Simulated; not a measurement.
## AlRu: the spin part of the Knight shift

Wanted: spin susceptibility and spin part of the Knight shift of AlRu, from the response to a Zeeman field.

Main program and level: unnamed code; DFT, PBE, plane-wave PAW, default files (PAW set soft_2), collinear spin, scalar-relativistic.

### Step 1. The starting structure

Symmetry: Pm-3m, No. 221, cubic system. The conventional cell has a = 2.992 Å, b = 2.992 Å, c = 2.992 Å, α = 90.00°, β = 90.00°, γ = 90.00°. Nearest to Ru lie 8 Al at 2.59 Å. Al has 8 Ru at 2.59 Å nearest. Farther neighbours are not listed.

The cell is an entry of the Crystallography Open Database; it need not be the form that is stable at ambient conditions.

### Step 2. The crystal in a Zeeman field

A field acting on the spins alone polarises the electrons at the Fermi level, and through exchange the cores. The spin density that this leaves at a nucleus gives the contact field (2μ₀/3) μB ρ_s, and its ratio to B is the isotropic contact shift K; the spin-dipolar anisotropy is not included. The field, 300 T, is far above laboratory fields so that the moment stands clear of numerical noise; it splits the spins by 35 meV, against a smearing of 50 meV. The net moment comes from states near the Fermi level, so the mesh must be dense.

Contents of input.yaml:

```yaml
crystal:
  lattice:
    - [2.9916, 0.0, 0.0]
    - [0.0, 2.9916, 0.0]
    - [0.0, 0.0, 2.9916]
  atoms:
    - { symbol: Ru, position: [0.5, 0.5, 0.5] }
    - { symbol: Al, position: [0.0, 0.0, 0.0] }
kpoints:
  mp_grid: { grid: [18, 18, 18] }
scf:
  lower_state_search: "off"
  occupations: { method: fermi_dirac, width: 0.05 }
  convergence: { dr2_threshold: 1.0e-10 }
hamiltonian:
  xc: pbe
output:
  efg:
    contact_densities: true
    quadrupole_moments_barn: { Ru: 0.079, Al: 0.1466 }
  forces: true
  dos: { de: 0.02 }
  write_density: true
  write_potential: true
  elf: true
  volumetric_format: npy
magnetization:
  spin_polarized: true
  magnetic_field: 300
```

Command:

```bash
$ dft run input.yaml --threads 2 --pin off --max-ram 4096MiB --backend cpu --events-out ev --progress --plain --runs-dir out
```

Numbers of over 12 decimals in the logs are rounded to 6 here.

Output:

```text
[a pick of lines, long numbers rounded; other set-up, energy and force rows are left out]
Functional definition: PBE
Basis set: ecut = 420 eV, 485 PW (Γ), exchange–correlation on 40×40×40 points (8 copies of the dense FFT grid, shifted against one another)
Symmetry: 48 space group operations
k-points: 220 of 5832
SCF iter   1: F=—  HF=-6418.372543 eV  |F-HF|=—  |Δ(HF+E_count)|=         —  Δρ=5.67e-2 (↑5.55e-2 ↓5.67e-2)  dr2=3.97e0  dr2_m=1.92e-4  M=0.025 μB ∫|m|=0.025 μB  β_m=1.00  ethr=3.10e-3  ⟨swp⟩=5.2  Hψ=34973  notcnv=0  defer=113
preconditioner: auto → none  [metal: Δε(μ)=0.008 eV  Ē_g=10.782 eV  σ=0.050 eV  W_gap=0.04  n_scr=6 (ndim 8)  ℏωp=23.8 eV  f_vac=0.000  D(μ)=1.46/eV (n_scr^D=18)  sad-step TF]
SCF iter   2: F=—  HF=-6416.666201 eV  |F-HF|=—  |Δ(HF+E_count)|=    1.71e0  Δρ=6.92e-2 (↑3.41e-2 ↓6.92e-2)  dr2=8.86e-1  dr2_m=5.57e-1  M=1.420 μB ∫|m|=1.420 μB  ethr=3.10e-3  ⟨swp⟩=2.9  Hψ=16045  notcnv=0  defer=752
SCF iter   3: F=—  HF=-6417.550574 eV  |F-HF|=—  |Δ(HF+E_count)|=         —  Δρ=5.03e-2 (↑5.03e-2 ↓2.27e-2)  dr2=9.02e-1  dr2_m=1.73e-1  M=0.541 μB ∫|m|=0.569 μB  β_m=0.30  ethr=3.10e-3  ⟨swp⟩=1.1  Hψ=6332  notcnv=0  defer=752
SCF iter   4: F=—  HF=-6417.419349 eV  |F-HF|=—  |Δ(HF+E_count)|=   1.31e-1  Δρ=2.67e-2 (↑2.21e-2 ↓2.67e-2)  dr2=1.03e-1  dr2_m=1.09e-1  M=0.460 μB ∫|m|=0.488 μB  β_m=0.30  ethr=3.10e-3  ⟨swp⟩=2.3  Hψ=11329  notcnv=0  defer=750
SCF iter   5: F=—  HF=-6417.429775 eV  |F-HF|=—  |Δ(HF+E_count)|=   1.04e-2  Δρ=1.96e-2 (↑1.96e-2 ↓1.80e-2)  dr2=3.83e-2  dr2_m=6.85e-2  M=0.409 μB ∫|m|=0.438 μB  β_m=0.30  ethr=5.42e-4  ⟨swp⟩=2.0  Hψ=11861  notcnv=0  defer=750
SCF iter   6: F=—  HF=-6417.436296 eV  |F-HF|=—  |Δ(HF+E_count)|=   6.52e-3  Δρ=1.36e-2 (↑1.33e-2 ↓1.36e-2)  dr2=2.08e-4  dr2_m=4.43e-2  M=0.361 μB ∫|m|=0.390 μB  β_m=0.30  ethr=2.02e-4  ⟨swp⟩=2.2  Hψ=9617  notcnv=0  defer=750
SCF iter   7: F=—  HF=-6417.447513 eV  |F-HF|=—  |Δ(HF+E_count)|=   1.12e-2  Δρ=1.11e-2 (↑1.10e-2 ↓1.11e-2)  dr2=6.96e-5  dr2_m=3.00e-2  M=0.321 μB ∫|m|=0.348 μB  β_m=0.30  ethr=1.09e-6  ⟨swp⟩=2.1  Hψ=9836  notcnv=0  defer=750
SCF iter   8: F=—  HF=-6417.454949 eV  |F-HF|=—  |Δ(HF+E_count)|=   7.44e-3  Δρ=9.22e-3 (↑9.17e-3 ↓9.22e-3)  dr2=2.63e-6  dr2_m=2.08e-2  M=0.286 μB ∫|m|=0.312 μB  β_m=0.30  ethr=3.66e-7  ⟨swp⟩=2.0  Hψ=10180  notcnv=0  defer=750
SCF iter   9: F=—  HF=-6417.460004 eV  |F-HF|=—  |Δ(HF+E_count)|=   5.05e-3  Δρ=7.76e-3 (↑7.76e-3 ↓7.72e-3)  dr2=1.39e-6  dr2_m=1.47e-2  M=0.255 μB ∫|m|=0.280 μB  β_m=0.30  ethr=1.38e-8  ⟨swp⟩=3.4  Hψ=13995  notcnv=0  defer=750
SCF iter  10: F=—  HF=-6417.463526 eV  |F-HF|=—  |Δ(HF+E_count)|=   3.52e-3  Δρ=6.58e-3 (↑6.58e-3 ↓6.57e-3)  dr2=5.66e-7  dr2_m=1.06e-2  M=0.229 μB ∫|m|=0.251 μB  β_m=0.39  ethr=7.29e-9  ⟨swp⟩=3.4  Hψ=14175  notcnv=0  defer=750
SCF iter  11: F=—  HF=-6417.471190 eV  |F-HF|=—  |Δ(HF+E_count)|=   7.66e-3  Δρ=3.16e-3 (↑3.16e-3 ↓2.99e-3)  dr2=1.39e-5  dr2_m=2.32e-3  M=0.137 μB ∫|m|=0.151 μB  β_m=0.82  ethr=2.98e-9  ⟨swp⟩=3.7  Hψ=16359  notcnv=0  defer=750
SCF iter  12: F=—  HF=-6417.473676 eV  |F-HF|=—  |Δ(HF+E_count)|=   2.49e-3  Δρ=7.85e-4 (↑5.80e-4 ↓7.85e-4)  dr2=6.07e-4  dr2_m=1.55e-5  M=0.055 μB ∫|m|=0.056 μB  β_m=0.65  ethr=2.98e-9  ⟨swp⟩=4.2  Hψ=16922  notcnv=0  defer=750
SCF iter  13: F=—  HF=-6417.473568 eV  |F-HF|=—  |Δ(HF+E_count)|=   1.08e-4  Δρ=6.02e-4 (↑6.02e-4 ↓3.49e-4)  dr2=1.87e-4  dr2_m=2.87e-5  M=0.056 μB ∫|m|=0.058 μB  β_m=0.57  ethr=2.98e-9  ⟨swp⟩=3.0  Hψ=14915  notcnv=0  defer=750
SCF iter  14: F=—  HF=-6417.473572 eV  |F-HF|=—  |Δ(HF+E_count)|=   4.06e-6  Δρ=2.39e-4 (↑2.39e-4 ↓1.45e-4)  dr2=3.24e-5  dr2_m=4.17e-6  M=0.053 μB ∫|m|=0.054 μB  β_m=0.78  ethr=2.98e-9  ⟨swp⟩=3.3  Hψ=12529  notcnv=0  defer=750
SCF iter  15: F=—  HF=-6417.473566 eV  |F-HF|=—  |Δ(HF+E_count)|=   6.03e-6  Δρ=4.79e-5 (↑4.79e-5 ↓2.78e-5)  dr2=1.22e-6  dr2_m=1.72e-7  M=0.052 μB ∫|m|=0.052 μB  β_m=0.89  ethr=2.98e-9  ⟨swp⟩=2.5  Hψ=11146  notcnv=0  defer=750
SCF iter  16: F=—  HF=-6417.473566 eV  |F-HF|=—  |Δ(HF+E_count)|=   2.75e-8  Δρ=5.43e-6 (↑5.43e-6 ↓2.80e-6)  dr2=1.61e-8  dr2_m=1.99e-9  M=0.051 μB ∫|m|=0.052 μB  β_m=0.95  ethr=2.98e-9  ⟨swp⟩=2.2  Hψ=9828  notcnv=0  defer=750
SCF iter  17: F=—  HF=-6417.473566 eV  |F-HF|=—  |Δ(HF+E_count)|=   1.49e-9  Δρ=4.16e-7 (↑4.16e-7 ↓2.73e-7)  dr2=8.05e-11  dr2_m=1.16e-11  M=0.051 μB ∫|m|=0.052 μB  β_m=0.95  ethr=8.47e-11  ⟨swp⟩=1.6  Hψ=7529  notcnv=0  defer=750
SCF iter  18: F=-6417.473566 eV  HF=-6417.473566 eV  |F-HF|=9.09e-13  |Δ(HF+E_count)|=  6.37e-12  Δρ=4.15e-8 (↑4.15e-8 ↓2.41e-8)  dr2=6.00e-13  dr2_m=1.07e-13  M=0.051 μB ∫|m|=0.052 μB  ethr=1.00e-12  ⟨swp⟩=8.4  Hψ=36019  notcnv=0
SCF converged after 18 iterations
Magnetization: 0.0514 μB (9.5257 up, 9.4743 down)
Absolute magnetization: 0.0518 μB (∫|ρ↑−ρ↓|, with the PAW one-centre terms)
Per-site moments (μB) at R_I (Å): [(0.043802, 1.068706), (0.00063368, 1.068706)]
Free energy (F): -6417.473566 eV
Fermi energy:    16.111797 eV
--- Forces (eV/Å), atoms counted from 1 ---
--- PAW observables at the nuclei: V_zz in 10²¹ V/m², potentials from the cell's mean, atoms counted from 1 ---
  atom   1  Ru V_zz =    -0.000000   η = 0.0000   by run symmetry: forbidden   C_q = -0.0000 MHz
            electrostatic potential = -6799.287376 V   contact ρ = 719473.144736 e/Å³   contact ρ_s (e/Å³): all electrons -0.077961, valence +0.140109
  atom   2  Al V_zz =    +0.000000   η = 0.0000   by run symmetry: forbidden   C_q = +0.0000 MHz
            electrostatic potential = -1239.558446 V   contact ρ = 10083.313209 e/Å³   contact ρ_s (e/Å³): all electrons -0.020235, valence -0.020381
--- Band table (eV; the first three rows and the last of 440) ---
  k-point 0 ↑: bands = ["-55.7176", "-25.6697", "-25.6697", "-25.6697", "6.4350", "12.5219", "12.5219", "16.2532", "16.2532", "16.2532", "22.1770", "22.1770", "22.1770", "27.0271", "27.0271", "31.2112"]
  k-point 1 ↑: bands = ["-55.7172", "-25.6761", "-25.6692", "-25.6692", "6.4942", "12.5429", "12.5433", "16.1777", "16.1777", "16.2606", "21.8707", "22.2973", "22.2973", "26.8913", "27.2754", "31.3956"]
  k-point 2 ↑: bands = ["-55.7158", "-25.6945", "-25.6676", "-25.6676", "6.6704", "12.5975", "12.6041", "15.9730", "15.9730", "16.2818", "21.1481", "22.6365", "22.6365", "26.5182", "27.8036", "31.9719"]
  k-point 219 ↓: bands = ["-55.6042", "-25.7607", "-25.7607", "-25.7607", "11.5151", "11.5151", "11.5151", "17.7716", "17.7716", "18.7185", "20.2684", "20.2684", "20.2684", "24.6763", "24.6763", "24.6763"]
```

It took 18 s on 2 threads of Arm Neoverse N1, shared host; peak memory 0.44 GiB; 34 s of CPU time.

The moment is 0.0514 μB a cell, a spin susceptibility of 47.8 × 10⁻⁶ emu per mole of atoms. With 7.769 T for 1 e/Å³:

```csv
site,nucleus,contact shift (ppm),from valence states,rest (mostly cores)
Ru,99Ru,-2020,3630,-5650
Al,27Al,-524,-528,3.8
```

The split depends on the files: semicore shells that they treat as valence count in the first part.

Spin density in the ac plane at fractional y = 0.000, with atoms of Al within 0.2 Å of it.

Values in units of 1e-4 e/Å³, 15 rows by 15 columns:
```
-0.4 -0.3 -0.4 -0.7 -1.1 -1.2 -1.1 -1.0 -1.0 -1.1 -1.2 -1.1 -0.7 -0.4 -0.3
-0.5 -0.4 -0.2 -0.1 -0.2 -0.3 -0.2 -0.2 -0.2 -0.2 -0.3 -0.2 -0.1 -0.2 -0.4
-0.9 -0.7 -0.1  0.4  0.7  0.9  1.0  1.0  1.0  1.0  0.9  0.7  0.4 -0.1 -0.7
-1.4 -1.1 -0.2  0.7  1.4  1.9  2.1  2.1  2.1  2.1  1.9  1.4  0.7 -0.2 -1.1
-1.6 -1.2 -0.3  0.9  1.9  2.5  2.9  3.1  3.1  2.9  2.5  1.9  0.9 -0.3 -1.2
-1.5 -1.1 -0.2  1.0  2.1  2.9  3.5  3.6  3.6  3.5  2.9  2.1  1.0 -0.2 -1.1
-1.4 -1.0 -0.2  1.0  2.1  3.1  3.6  3.7  3.7  3.6  3.1  2.1  1.0 -0.2 -1.0
-1.4 -1.0 -0.2  1.0  2.1  3.1  3.6  3.7  3.7  3.6  3.1  2.1  1.0 -0.2 -1.0
-1.5 -1.1 -0.2  1.0  2.1  2.9  3.5  3.6  3.6  3.5  2.9  2.1  1.0 -0.2 -1.1
-1.6 -1.2 -0.3  0.9  1.9  2.5  2.9  3.1  3.1  2.9  2.5  1.9  0.9 -0.3 -1.2
-1.4 -1.1 -0.2  0.7  1.4  1.9  2.1  2.1  2.1  2.1  1.9  1.4  0.7 -0.2 -1.1
-0.9 -0.7 -0.1  0.4  0.7  0.9  1.0  1.0  1.0  1.0  0.9  0.7  0.4 -0.1 -0.7
-0.5 -0.4 -0.2 -0.1 -0.2 -0.3 -0.2 -0.2 -0.2 -0.2 -0.3 -0.2 -0.1 -0.2 -0.4
-0.4 -0.3 -0.4 -0.7 -1.1 -1.2 -1.1 -1.0 -1.0 -1.1 -1.2 -1.1 -0.7 -0.4 -0.3
-0.3 -0.4 -0.5 -0.9 -1.4 -1.6 -1.5 -1.4 -1.4 -1.5 -1.6 -1.4 -0.9 -0.5 -0.4
```
Columns run along a (3.0 Å), rows up along c (3.0 Å). Atoms in or near the plane, at fractional coordinates: Al at (0.00, 0.00).

### Step 3. Is the response linear?

The shift is a ratio that holds only while the moment grows in step with the field, so the field is doubled.

input.yaml, as its differences from that of step 2:

```diff
@@ -21,9 +21,4 @@
   forces: true
-  dos: { de: 0.02 }
-  write_density: true
-  write_potential: true
-  elf: true
-  volumetric_format: npy
 magnetization:
   spin_polarized: true
-  magnetic_field: 300
+  magnetic_field: 600
```

Output:

```text
[a pick of lines, long numbers rounded; other set-up, energy and force rows are left out]
[...]
Basis set: ecut = 420 eV, 485 PW (Γ), exchange–correlation on 40×40×40 points (8 copies of the dense FFT grid, shifted against one another)
[... 1 set-up line as in the run before ...]
k-points: 220 of 5832
[...]
SCF converged after 18 iterations
Magnetization: 0.1052 μB (9.5526 up, 9.4474 down)
Absolute magnetization: 0.1062 μB (∫|ρ↑−ρ↓|, with the PAW one-centre terms)
Per-site moments (μB) at R_I (Å): [(0.089848, 1.068706), (0.00123194, 1.068706)]
Free energy (F): -6417.474920 eV
Fermi energy:    16.114393 eV
--- Forces (eV/Å), atoms counted from 1 ---
[...]
atom   1  Ru V_zz =    +0.000000   η = 0.0000   by run symmetry: forbidden   C_q = +0.0000 MHz
[...]
atom   2  Al V_zz =    +0.000000   η = 0.0000   by run symmetry: forbidden   C_q = +0.0000 MHz
[...]
```

The job ended after 15 s (2 threads; peak memory 0.43 GiB).

The moment goes from 0.0514 to 0.105 μB, a factor of 2.05, and the shift of Ru from -2020 to -2080 ppm. The response is not linear at these fields: Al moves by -16 ppm, so the values depend on the field used.

### Step 4. How settled the numbers are

Each row names what differs in the settings from the first run, the PAW files staying the same unless named (PBE, default files (PAW set soft_2), mesh 18×18×18, fermi dirac smearing of 0.05 eV, cutoff 420 eV, 300 T). Shifts in ppm; times on 2 threads of Arm Neoverse N1, shared host.

```csv
run,time,χ_s (10⁻⁶ emu/mol),Ru,Al
first run,18 s,47.8,-2020,-524
fermi dirac 0.1 eV,16 s,49.1,-1740,-535
mesh 9×9×9,4.8 s,73.7,-2770,-855
"JTH files, cutoff 1800 eV",2 min,47.8,-2100,-515
mesh 6×6×6,3.4 s,156,-2100,-2410
volume × 0.960,18 s,41.4,-1590,-416
```

### Step 5. Results

* 99Ru contact shift: -2020 ppm
* 27Al contact shift: -524 ppm
* spin susceptibility: 47.8 × 10⁻⁶ emu per mole of atoms

In words: The spin part of the Knight shift is -2020 ppm on Ru and -524 ppm on Al in the first run. For its size, with shifts under 60 ppm counted as 60, Al moves most with the settings. Widening the smearing to 0.1 eV changes the shift of Al by -11 ppm. No row of the table has a finer mesh on this cell, so the value may still hold a sampling error; the coarser mesh 9×9×9 differs by -331 ppm on Al. Other files change the shift of Al by +9 ppm (JTH files, with their own cutoff). Over the rows of this table on the first cell the shift spans -2770 to -1740 ppm on Ru and -2410 to -515 ppm on Al. On Ru the cores give a negative part that outweighs the valence part, as is usual where d states carry the induced moment. 1 further run of this session (failed, refused or on trial settings) is not shown. The orbital shift is left out; on d- and f-block metals such as Ru it can be large.

[Logs are printed without paths, hosts, clocks, repeated set-up lines and the standing remarks that a program may print on its own settings, such as how far it seeks lower states.]

[Hosts, paths, dates, database ids (printed as entryN), source tags and the programs' standing remarks are cut or masked in the printed files.]
